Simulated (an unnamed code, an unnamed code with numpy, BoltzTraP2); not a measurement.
# MgTe: |S| of electrons against n = N_ionised, fitted and tested on a withheld row

System: MgTe, 1 Mg and 1 Te in the cell, space group Fm-3m. Cell as run: a = 4.134, b = 4.134, c = 4.134 Å, angles 60.0, 60.0, 60.0°, 2 atoms. From the study “What limits the mobility in MgTe”.

Method: DFT LDA, scalar-relativistic, plane waves, PAW (unnamed code). Settings shared by all rows: cutoff 420 eV. The relaxation-time mobilities include in-scattering, computed again from the inputs after a first pass without it. The continuum model cannot tell whether a carrier traps itself on a few atoms, as holes do in many halides and oxides. Two models stand side by side: the polaron model dresses the carrier and counts polar modes alone, while the relaxation-time model keeps the bare mass and adds acoustic and impurity scattering, so their mobilities need not agree. Hellwarth's formula also reads low where kT is well under the phonon energy, by about 3kT/2ħω. These are closed-form models on parabolic, isotropic bands, good for trends.

Parabolic valleys; elastic rates added, polar scattering with in-scattering (Rode's ladder).

The table, with one value held back:

```
n = N_ionised (cm⁻³)  |S| of electrons (μV/K)
            1.000e15                        ?
            1.000e16                      770
            1.000e17                      575
            1.000e18                      386
            1.000e19                      210
            1.000e20                       74
```

What |S| of electrons should the row at n = N_ionised = 1.000e15 cm⁻³ hold? Fit a suitable law to the other rows.

**Law.** For a non-degenerate semiconductor the Seebeck coefficient moves by (k/e) ln 10 = 198 μV/K for each decade of carriers, a straight line in log10 n. Only rows with |S| over 200 μV/K (a picked bound, near the onset of degeneracy) and past any maximum of |S| are used. In symbols, S = c0 + c1 log10 n, with |S| of electrons in μV/K.

**Fit.** Least squares on 4 rows: the means are 17.5 for log10 n and 485.25 for the value; the sums about the means are Sxx = 5 and Sxy = -934.5. So c1 = Sxy/Sxx = -186.9 and c0 = 485.25 − c1 × 17.5 = 3756.

```
n = N_ionised (cm⁻³)  log10 n  computed    fit  computed − fit
            1.000e16       16       770  765.6             4.4
            1.000e17       17       575  578.7            -3.7
            1.000e18       18       386  391.8            -5.8
            1.000e19       19       210  204.9             5.1
```

The slope is -187 μV/K a decade, 94 % of the non-degenerate 198.

**Prediction.** At n = N_ionised = 1.000e15 cm⁻³, log10 n = 15, so the law predicts 952.5 μV/K. The computed value is 968 μV/K, 15.5 above the prediction (1.6 % of it). The row lies beyond the fitted rows, so this is an extrapolation. The miss is 3.2 times the rms residual of the fit, 4.8.

Measured cost of this study's runs, whether or not they are used above (LDA, MgTe, 2 atoms), all on 2 threads of Intel Xeon Platinum 8375C at 2.90GHz (Ice Lake), shared host:

| program | run | k-mesh | cutoff | dense mesh | runs | wall time |
| --- | --- | --- | --- | --- | --- | --- |
| unnamed code | SCF | 6×6×6 | 420 eV | – | 1 | 0.55 s |
| unnamed code | cell relaxation | 10×10×10 | 420 eV | – | 2 | 2 to 4.8 s each |
| unnamed code | SCF, dense-mesh levels and bands, from a saved state | 10×10×10 | 420 eV | 20×20×20 | 1 | 3.7 s |
| unnamed code | SCF and states at listed k-points, from a saved state | 10×10×10 | 420 eV | – | 3 | 1.2 to 2.1 s each |
| BoltzTraP2 | BoltzTraP2 interpolation and integration | – | – | 20×20×20 | 1 | 6.5 s |
| unnamed code | SCF and states at listed k-points | 8×8×8 | 420 eV | – | 6 | 1 to 1.7 s each |
| unnamed code | SCF | 8×8×8 | 420 eV | – | 1 | 1.2 s |
| unnamed code | DFPT phonons | 10×10×10 | 420 eV | – | 1 | 32 s |

[Launcher and loader lines and one remark on files are left out of these logs.]

[Logs are printed without paths, hosts, clocks, repeated set-up lines and the standing remarks that a program may print on its own settings, such as how far it seeks lower states.]

[Hosts, paths, dates, database ids (printed as entryN), source tags and the programs' standing remarks are cut or masked in the printed files.]
